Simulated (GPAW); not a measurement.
## Core-hole calculation of the S K edge in Al2CdS4 (I-4)

What does one-electron theory with a core hole give for the S K edge of Al2CdS4 (I-4)?

Main program and level: GPAW 26.7.0; X-ray absorption from dipole matrix elements to empty bands, plane-wave PAW LDA.

## (1) Set-up

Symmetry: I-4, No. 82, tetragonal system. The conventional cell has a = 5.564 Å, b = 5.564 Å, c = 10.320 Å, α = 90.00°, β = 90.00°, γ = 90.00°. Cd has 4 S at 2.41 Å nearest. Nearest to S lie 2 Al at 2.35 to 2.36 Å and 1 Cd at 2.41 Å. Al has 4 S at 2.35 Å nearest. Al has 4 S at 2.36 Å nearest. Farther neighbours and most contacts between anions are not listed.

## (2) The field without a hole

A plain self-consistent run shows whether there is a gap, which decides the set-up of the core-hole run.

Contents of scf.py:

```python
import numpy as np
from ase import Atoms
from ase.parallel import parprint, paropen
from gpaw import GPAW, PW, FermiDirac, Mixer, MixerDif, setup_paths
from gpaw.test import gen
setup_paths.insert(0, '.')
gen('S', name='nch1s', xcname='LDA', corehole=(1, 0, 0), write_xml=True)
from gpaw.mpi import world
world.barrier()

atoms = Atoms('CdS4Al2',
    cell=[[-2.782, 2.782, 5.16],
     [2.782, -2.782, 5.16],
     [2.782, 2.782, -5.16]],
    scaled_positions=[[0.5, 0.5, 0],
     [0.12, 0.63, 0.01],
     [0.89, 0.88, 0.51],
     [0.62, 0.11, 0.99],
     [0.37, 0.38, 0.49],
     [0, 0, 0],
     [0.75, 0.25, 0.5]],
    pbc=True)
atoms.calc = calc = GPAW(legacy_gpaw=True, mode=PW(430, force_complex_dtype=True), xc='LDA', setups={1: 'nch1s'},
    kpts={'size': (4, 4, 4), 'gamma': True}, occupations=FermiDirac(0.05),
    charge=0, mixer=Mixer(0.1, 5, 50), maxiter=150,
    convergence={'density': 0.0001, 'eigenstates': 1e-6}, txt='scf.txt')
energy = atoms.get_potential_energy() + calc.get_reference_energy()
ef = calc.get_fermi_level()
out = dict(energy=energy, fermi=ef, forces=atoms.get_forces().tolist())
parprint(f'all-electron energy {energy:.4f} eV, Fermi level {ef:.4f} eV')
ev = np.array([[calc.get_eigenvalues(k, s) for k in range(len(calc.get_ibz_k_points()))] for s in range(calc.get_number_of_spins())])
out['homo'], out['lumo'], out['counts'] = ev[ev < ef].max(), ev[ev > ef].min(), sorted(set((ev < ef).sum((0, 2)).tolist()))
out['filled'] = (ev[:, 0] < ef).sum(1).tolist()
import json
with paropen('out.json', 'w') as f:
    json.dump(out, f)
```

Started as:

```
$ OMP_NUM_THREADS=1 mpirun -n 4 gpaw python scf.py
```

Numbers of over 12 decimals in the logs are rounded to 6 here.

Log:

```text
Input parameters:
  convergence: {density: 0.0001,
                eigenstates: 1e-06}
  kpts: {gamma: True,
         size: (4, 4, 4)}
  maxiter: 150
  mixer: {backend: pulay,
          beta: 0.1,
          method: separate,
          nmaxold: 5,
          weight: 50}
  mode: {ecut: 430.0,
         force_complex_dtype: True,
         name: pw}
  occupations: {fixmagmom: False,
                name: fermi-dirac,
                width: 0.05}
  setups: {1: nch1s}

Initialize ...

[... PAW data sets ...]

Reference energy: -208491.145040  # eV

Spin-paired calculation

[... convergence settings ...]
Symmetries present (total): 1
  [... symmetry matrices ...]

64 k-points: 4 x 4 x 4 Monkhorst-Pack grid + [1/8,1/8,1/8]
36 k-points in the irreducible part of the Brillouin zone
       k-points in crystal coordinates                weights
   0:     0.00000000    0.00000000    0.00000000          1/64
   1:     0.00000000    0.00000000    0.25000000          2/64
   2:     0.00000000    0.00000000    0.50000000          1/64
   3:     0.00000000    0.25000000   -0.25000000          2/64
   4:     0.00000000    0.25000000    0.00000000          2/64
   5:     0.00000000    0.25000000    0.25000000          2/64
   6:     0.00000000    0.25000000    0.50000000          2/64
   7:     0.00000000    0.50000000    0.00000000          1/64
   8:     0.00000000    0.50000000    0.25000000          2/64
   9:     0.00000000    0.50000000    0.50000000          1/64
          ...
  35:     0.50000000    0.50000000    0.50000000          1/64

Wave functions: Plane wave expansion
  Cutoff energy: 430.000 eV
  Number of coefficients (min, max): 3217, 3254
  Pulay-stress correction: 0.000000 eV/Ang^3 (de/decut=0.000000)
  Using FFTW library
  Wavefunction extrapolation:
    Improved wavefunction reuse through dual PAW basis

Occupation numbers: Fermi-Dirac:
  width: 0.0500  # eV

Eigensolver
   Davidson(niter=2)

Densities:
  Coarse grid: 32*32*32 grid
  Fine grid: 64*64*64 grid
  Total Charge: 0.000000

Density mixing:
  Method: separate
  Backend: pulay
  Linear mixing parameter: 0.1
  old densities: 5
  Width of damping distribution: 1.1
  Damping of long wavelength oscillations: 50

[... Hamiltonian set-up ...]
Number of atoms: 7
Number of atomic orbitals: 33
Number of bands in calculation: 30
Number of valence electrons: 42
Bands to converge: occupied

... initialized

Initializing position-dependent things.

Density initialized from atomic densities
Creating initial wave functions:
  30 bands from LCAO basis set

            S

        Cd

          Al
          S
            S

              S
        Al

Atomic positions and initial magnetic moments

Positions:
   0 Cd     0.000000    0.000000    5.160000    ( 0.0000,  0.0000,  0.0000)
   1 S      1.446640   -1.391000    3.818400    ( 0.0000,  0.0000,  0.0000)
   2 S      1.391000    1.446640    6.501600    ( 0.0000,  0.0000,  0.0000)
   3 S      1.335360    4.173000   -1.341600    ( 0.0000,  0.0000,  0.0000)
   4 S      1.391000    1.335360    1.341600    ( 0.0000,  0.0000,  0.0000)
   5 Al     0.000000    0.000000    0.000000    ( 0.0000,  0.0000,  0.0000)
   6 Al     0.000000    2.782000    2.580000    ( 0.0000,  0.0000,  0.0000)

Unit cell:
           periodic     x           y           z      points  spacing
  1. axis:    yes   -2.782000    2.782000    5.160000    32     0.1530
  2. axis:    yes    2.782000   -2.782000    5.160000    32     0.1530
  3. axis:    yes    2.782000    2.782000   -5.160000    32     0.1229

  Lengths:   6.488809   6.488809   6.488809
  Angles:  129.224990 129.224990  74.648824

Effective grid spacing dv^(1/3) = 0.1696

iter:   1   -36.313670
iter:   2   -35.824969   -1.44  -0.98
iter:   3   -35.006324   -1.38  -1.05
iter:   4   -34.992306   -2.50  -1.38
iter:   5   -34.986594c  -2.20  -1.49
iter:   6   -34.962406   -3.47  -2.10
iter:   7   -34.966362   -2.42  -2.25
iter:   8   -34.951724c  -3.34  -2.30
iter:   9   -34.951628c  -4.34  -3.04
iter:  10   -34.951893c  -4.72  -3.13
iter:  11   -34.951613c  -4.50  -3.12
iter:  12   -34.951623c  -5.77  -3.58
iter:  13   -34.951593c  -5.30  -3.53
iter:  14   -34.951586c  -6.41c -3.93
iter:  15   -34.951585c  -7.49c -4.11c

Converged after 15 iterations.

Dipole moment: (-2.284771, 2.284771, 0.000000) |e|*Ang

Energy contributions relative to reference atoms: (reference = -208491.145040)

Kinetic:        +33.423437
Potential:      -32.189010
External:        +0.000000
XC:             -36.409498
Entropy (-ST):   -0.000000
Local:           +0.223486
SIC:             +0.000000
--------------------------
Free energy:    -34.951585
Extrapolated:   -34.951585

Showing only first 2 kpts
 Kpt  Band  Eigenvalues  Occupancy
  0    19      2.74700    2.00000
  0    20      2.88346    2.00000
  0    21      5.25857    0.00000
  0    22      5.85358    0.00000

  1    19      2.41705    2.00000
  1    20      2.69595    2.00000
  1    21      6.40168    0.00000
  1    22      6.79651    0.00000

Fermi level: 3.92982

Gap: 2.375 eV
Transition (v -> c):
  (s=0, k=0, n=20, [0.00, 0.00, 0.00]) -> (s=0, k=0, n=21, [0.00, 0.00, 0.00])
No difference between direct/indirect transitions

Forces in eV/Ang:
  0 Cd   -0.00000   -0.00000   -0.00000
  1 S     0.37788   -1.43024   -0.57133
  2 S     1.43024    0.37788    0.57133
  3 S    -0.37788    1.43024   -0.57133
  4 S    -1.43024   -0.37788    0.57133
  5 Al    0.00000    0.00000    0.00000
  6 Al   -0.00000    0.00000    0.00000
Scalar-relativistic atomic LDA calculation for S (Sulfur, Z=16)
Core hole in 1s state (1s occupation: 2.0)
450 radial gridpoints.
|------------------------------------------------|
|------------------------------------------------|
[... the atom generator's iteration count ...]

Energy contributions:
-------------------------
Kinetic:     +398.923399
XC:           -24.210329
Potential:   -772.509196
-------------------------
Total:       -397.796126

state      eigenvalue         ekin         rmax
-----------------------------------------------
1s^2.0 :   -88.078630   121.519046        0.063
2s^2.0 :    -7.745453    18.438857        0.389
2p^6.0 :    -5.751715    17.606302        0.325
3s^2.0 :    -0.634959     2.788351        1.406
3p^4.0 :    -0.261139     1.948270        1.598
-----------------------------------------------
(units: Bohr and Hartree)

Generating PAW setup
Kinetic energy of the core from tauc = 386.637961197899
Cutoffs:
rc(s)=1.840
rc(p)=1.850
rc(d)=1.700
rc(vbar)=1.720
rc(comp)=1.430
rc(nct)=1.850

Kinetic energy of the core states: 385.553617
Charge: 0.0
Core electrons: 10.0
Valence electrons: 6.0
Pseudo-core charge: 0.059824
Shape function alpha=4.890
Pseudo-electron charge 6.430847
state    eigenvalue         norm
--------------------------------
3s(2) :    -0.634959     1.191395
*s    :     0.365041
3p(4) :    -0.261139     0.997058
*p    :     0.738861
*d    :     0.000000
--------------------------------

Diagonalizing with gridspacing h=0.050

state   all-electron     PAW
-------------------------------
3s:      -0.634959    -0.635587
3p:      -0.261139    -0.261554
*d:                    0.043150
*f:                    0.074695
-------------------------------
all-electron energy -208526.0966 eV, Fermi level 3.9298 eV
```

Wall time 17 s (4 MPI ranks of Intel Xeon Platinum 8488C (Sapphire Rapids), shared host); peak memory 0.23 GiB.

The mesh shows a gap of 2.38 eV, so the hole is first treated in a charged cell, without the excited electron.

## (3) Reference energy of the cell

The photon energy needs a difference of total energies, so the cell and mesh of the coming hole run are first run without a hole.

This run holds the same structure in another cell (a 6.489 → 5.564 Å, b 6.489 → 5.564 Å, α 129.2 → 115.4°, β 129.2 → 115.4°, γ 74.6 → 90.0°).

scf.py, as its differences from that of step 2:

```diff
@@ -11,10 +11,10 @@
 atoms = Atoms('CdS4Al2',
-    cell=[[-2.782, 2.782, 5.16],
-     [2.782, -2.782, 5.16],
-     [2.782, 2.782, -5.16]],
+    cell=[[-5.564, 0, 0],
+     [0, 5.564, 0],
+     [2.782, -2.782, -5.16]],
     scaled_positions=[[0.5, 0.5, 0],
-     [0.12, 0.63, 0.01],
-     [0.89, 0.88, 0.51],
-     [0.62, 0.11, 0.99],
-     [0.37, 0.38, 0.49],
+     [0.37, 0.38, 0.26],
+     [0.12, 0.63, 0.74],
+     [0.89, 0.88, 0.26],
+     [0.62, 0.11, 0.74],
      [0, 0, 0],
@@ -23,3 +23,3 @@
 atoms.calc = calc = GPAW(legacy_gpaw=True, mode=PW(430, force_complex_dtype=True), xc='LDA', setups={1: 'nch1s'},
-    kpts={'size': (4, 4, 4), 'gamma': True}, occupations=FermiDirac(0.05),
+    kpts={'size': (4, 4, 4), 'gamma': True}, occupations=FermiDirac(0.02),
     charge=0, mixer=Mixer(0.1, 5, 50), maxiter=150,
```

Log:

```text
Input parameters:
  convergence: {density: 0.0001,
                eigenstates: 1e-06}
  kpts: {gamma: True,
         size: (4, 4, 4)}
  maxiter: 150
  mixer: {backend: pulay,
          beta: 0.1,
          method: separate,
          nmaxold: 5,
          weight: 50}
  mode: {ecut: 430.0,
         force_complex_dtype: True,
         name: pw}
  occupations: {fixmagmom: False,
                name: fermi-dirac,
[...]
3s(2) :    -0.634959     1.191395
*s    :     0.365041
3p(4) :    -0.261139     0.997058
*p    :     0.738861
*d    :     0.000000
--------------------------------

Diagonalizing with gridspacing h=0.050

state   all-electron     PAW
-------------------------------
3s:      -0.634959    -0.635587
3p:      -0.261139    -0.261554
*d:                    0.043150
*f:                    0.074695
-------------------------------
all-electron energy -208526.0966 eV, Fermi level 3.6299 eV
[key lines of the parts left out:]
Converged after 15 iterations.
Dipole moment: (-2.284770, -2.284770, -0.000000) |e|*Ang
Free energy:    -34.951587
Fermi level: 3.62985
```

Elapsed: 18 s, on 4 MPI ranks; peak memory 0.23 GiB; 69 s of CPU time.

Reference energy: -208526.097 eV with the cores included.

[end of part 1 of 2]

[Banner, clock and machine lines of the logs are left out without a mark of their own.]

[Logs are printed without paths, hosts, clocks, repeated set-up lines and the standing remarks that a program may print on its own settings, such as how far it seeks lower states.]

[Hosts, paths, dates, database ids (printed as entryN), source tags and the programs' standing remarks are cut or masked in the printed files.]

[Lists of maxima count a maximum above −3 eV only where it reaches 4 % of the highest in the window and stands out from its surroundings by 2 % of it (1.5 % where it reaches 55 %); shoulders and weaker maxima are passed over, and of the rest the first, up to two pre-edge ones and the few strongest are named.]
